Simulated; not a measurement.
# I_F in LiF (Fm-3m), charge +1, part 3 of 3

How does the lattice of LiF (Fm-3m) respond to I_F at charge +1, and which states lie at the filling edge? The model is a cell of 54 host atoms with 1 F taken out and 1 I put in.

Plane-wave PAW DFT, PBEsol and HSE06; relaxation and single points of a defect supercell at fixed charge in a uniform background.

So far. Step 4 (Single point on the relaxed structure): Under HSE06 at the zone centre alone, the highest filled state is spin down, spread over 4 of 54 atoms, and the lowest empty one, 1.64 eV above it, is spin down, spread over 3 of 54 atoms.

### Step 4. Single point on the relaxed structure (continued)

Level of this step: plane-wave PAW DFT, HSE06; single point of a supercell at fixed charge in a uniform background; PAW set soft_1.

Valence density in the ac plane at fractional y = 0.500, through the centre, with atoms of F and I within 0.45 Å of it. It is the smooth field of the valence electrons, not physical close to the nuclei.

Ten even steps from '0' (0 e/Å³) to '9' (13 e/Å³), each cell a mean:
```
000000000000000000000000
000100000001000000010000
002430000024310000143100
002782000016830000178300
000374000003641000036410
000011000000110000001100
000000000000000000000000
000000000000000000000000
000000000000000000000000
000000000012100000010000
002420000047520000144100
003871000039951000159410
001473000015972000026510
000121000001341000001210
000000000000000000000000
000000000000000000000000
000000000000000000000000
000000000000000000010000
001420000013200000143000
002783000027830000178300
000374100004740000036410
000022000000220000001200
000000000000000000000000
000000000000000000000000
```
Columns run along a (8.5 Å), rows up along c (8.5 Å). Atoms in or near the plane, at fractional coordinates: F at (0.17, 0.16), F at (0.15, 0.50), F at (0.17, 0.83), F at (0.50, 0.16), I at (0.50, 0.50), F at (0.50, 0.84), F at (0.83, 0.17), F at (0.84, 0.50), F at (0.83, 0.84).

### Step 5. Single point

The energy is taken again at one point at (¼, ¼, ¼), on the same structure.

The sampling is now one point at (¼, ¼, ¼).

Input file qp1_M1.hybq/input.yaml:

```yaml
crystal:
  checkpoint: "../qp1_M1.hrelax.run"
  host: checkpoint
total_charge: 1
basis:
  ecutwfc: 420
  xc_grid: 2
hamiltonian:
  xc: hse06
  pseudopotentials: { kind: paw, paw: { folder: soft_1 } }
kpoints:
  mp_grid: { grid: [1, 1, 1], shift: [0.25, 0.25, 0.25] }
magnetization:
  spin_polarized: true
  initial_magnetization: 1
  spin_locking: { lock_magnetization: hard }
scf:
  occupations: { method: fermi_dirac, width: 0.01 }
  max_iter: 100
output:
  forces: true
  charged_corrections:
    epsilon: 2.09
    static_epsilon: 9.46
    defect_position: [0.5, 0.5, 0.5]
  eigenvalues: true
checkpoint:
  read: "../qp1_M1.hrelax.run"
  write: "../qp1_M1.hybq.run"
  compress: false
  write_wavefunctions: false
  write_every: 100000
```

Launch:

```sh
$ dft run input.yaml --threads 8 --pin off --max-ram 18841MiB --backend cpu --events-out ev --progress --plain --runs-dir out
```

Numbers of over 12 decimals in the logs are rounded to 6 here.

Log:

```text
[...]
Warning: kpoints.mp_grid.shift: disabling space-group detection — at a shift other than 0 and half a step a hybrid functional's run that is held to the crystal's symmetry can end above its lowest state, and by default nothing tells of it, so the full k-mesh [...]
[...]
Crystal: 54 atoms, lattice volume = 434.138 Å³
Basis set: ecut = 420 eV, 8441 PW (Γ), exchange–correlation on 120×120×120 points (8 copies of the dense FFT grid, shifted against one another)
Bands: 194, of which v1, the nominal top of the filled ones, is band 140 counted from 1 (139 counted from 0)
Symmetry: 1 space group operations
k-points: 1
[...]
Frozen-core exchange: fock
[...]
SCF iter   5: F=-34142.187932 eV  HF=-34142.187945 eV  |F-HF|=1.30e-5  |Δ(HF+E_count)|=   9.16e-5  Δρ=6.97e-5 (↑6.97e-5 ↓6.39e-5)  dr2=2.85e-5  dr2_m=9.57e-6  M=1.000 μB ∫|m|=1.158 μB  ethr=1.14e-7  ⟨swp⟩=4.0  Hψ=832  notcnv=0  defer=6
[...]
--- Forces (eV/Å), atoms counted from 1 ---
  atom   1  Li     0.00067355     0.00021648     0.00065948
  atom   2  F      0.00307139     0.00410196     0.00493434
  [... 9 atoms left out ...]
  atom  12  F     -0.00527342    -0.00474260    -0.00927842
  [... 11 atoms left out ...]
  atom  24  F     -0.00405984    -0.00852704    -0.00769943
  [... 3 atoms left out ...]
  atom  28  I     -0.00039385     0.00044582    -0.00057546
  atom  29  Li    -0.00876643    -0.00673391    -0.00583107
  [... 3 atoms left out ...]
  atom  33  Li     0.00134817     0.01712413    -0.00250017
  [... 1 atom left out ...]
  atom  35  Li    -0.01973792    -0.00476300     0.00525201
  [... 8 atoms left out ...]
  atom  44  F      0.00209855     0.00605690     0.00758759
  atom  45  Li     0.01975594    -0.00033896    -0.00425670
  [... 1 atom left out ...]
  atom  47  Li    -0.00441632    -0.01749871     0.00809907
  [... 3 atoms left out ...]
  atom  51  Li     0.01379885     0.01522636     0.00631265
  [... 3 atoms left out ...]
  max |Σ_I F_I| component: 2.13e-5 eV/Å
[...]
E_corr1          = +1.314032  (monopole, q²α_M/2εL)
[...]
--- Band table (eV) ---
[...]
[key lines of the parts left out:]
Magnetization: 1.0000 μB (140.0000 up, 139.0000 down)
Free energy (F): -34142.190404 eV
Fermi energy:    3.735386 (↑ 7.468108, ↓ 3.735386) eV
```

Wall time 1.9 min (8 threads of Arm Neoverse V1, shared host); peak memory 2.1 GiB.

Under HSE06 at one point at (¼, ¼, ¼) the largest force component on this structure is 0.02 eV/Å. Filled and empty levels lie 1.64 eV apart.

The largest moments in the atoms' spheres: I28 0.35, F12 0.05, F44 0.05, F24 0.05, F32 0.05, F30 0.03 μB.

From the caveats of place-levels on the HSE06 run of this state at one point at (¼, ¼, ¼), each cut to its opening words:

- charge +1 (1 μB): how wide its charge is, is not read beside other atoms or cores, and a band state would take no correction
- charge +1 (1 μB): its alignment with the host at atomic sites is doubtful: the cell is too small to show whether the defect's potential has decayed: take a larger one
- charge +1 (1 μB): flagged: stability check not made

### Step 6. Results

* charge: +1
* total moment: 1.00 μB, locked in the input
* energy gained in the first finished relaxation of this state as set up: 6.16 eV, from the randomly displaced start
* largest displacement from the ideal sites (HSE06): 0.43 Å, counted against the far atoms
* neighbours of I28 (HSE06): Li 2.39, Li 2.39, Li 2.39, Li 2.40, Li 2.40, Li 2.40 Å
* correction by place-levels, image charge and alignment (HSE06): 1.17 eV
* move of I28 off its site: 0.01 Å
* highest filled state at the first k-point: spin down, spread over 4 of 54 atoms
* lowest empty state at the first k-point: 1.64 eV above it, spin down, spread over 3 of 54 atoms
* largest moment in an atom's sphere: 0.35 μB on I28, 0.0 Å from the centre
* largest contact hyperfine coupling: 157 MHz (19F, F12)
* largest moment in an atom's sphere: 0.35 μB on I28, 0.0 Å from the centre

**Reading.** At charge +1 the cell relaxes by 6.16 eV from its start (a figure that depends in part on that start) in its first finished relaxation; after the last one (HSE06) atoms stand up to 0.43 Å from the ideal sites; at the first k-point the highest filled state is spread over 4 of 54 atoms and the lowest empty one lies 1.64 eV above it. place-levels (HSE06) holds charge +1 at 1 μB, and puts (+1/0) at 3.44 eV above the valence top, with a gap of 11.55 eV. The energy fell by 6.164 eV from the randomly displaced start; against the sites as typed, Li29 ends farthest off, by 0.43 Å, once the mean shift is taken out. Under HSE06, from the first step to the last the energy fell by 0.006 eV, and the largest move was 0.013 Å (Li35 and 1 other atom alike). Fixed occupations did not converge here, and a width of 0.01 eV did. What this leaves open: one k-point off the zone centre stands for the whole zone; the images are only 8.5 Å apart; spin–orbit coupling, which can matter with heavy atoms, is left out.

[Logs are printed without paths, hosts, clocks, repeated set-up lines and the standing remarks that a program may print on its own settings, such as how far it seeks lower states.]

[Hosts, paths, dates, database ids (printed as entryN), source tags and the programs' standing remarks are cut or masked in the printed files.]

[A defect's name tells the site on which it was built; relaxed atoms can leave that site.]

[For some hosts the program warned that the k-mesh of the response run may be too coarse for force constants and the static dielectric constant; such warnings are not shown here.]
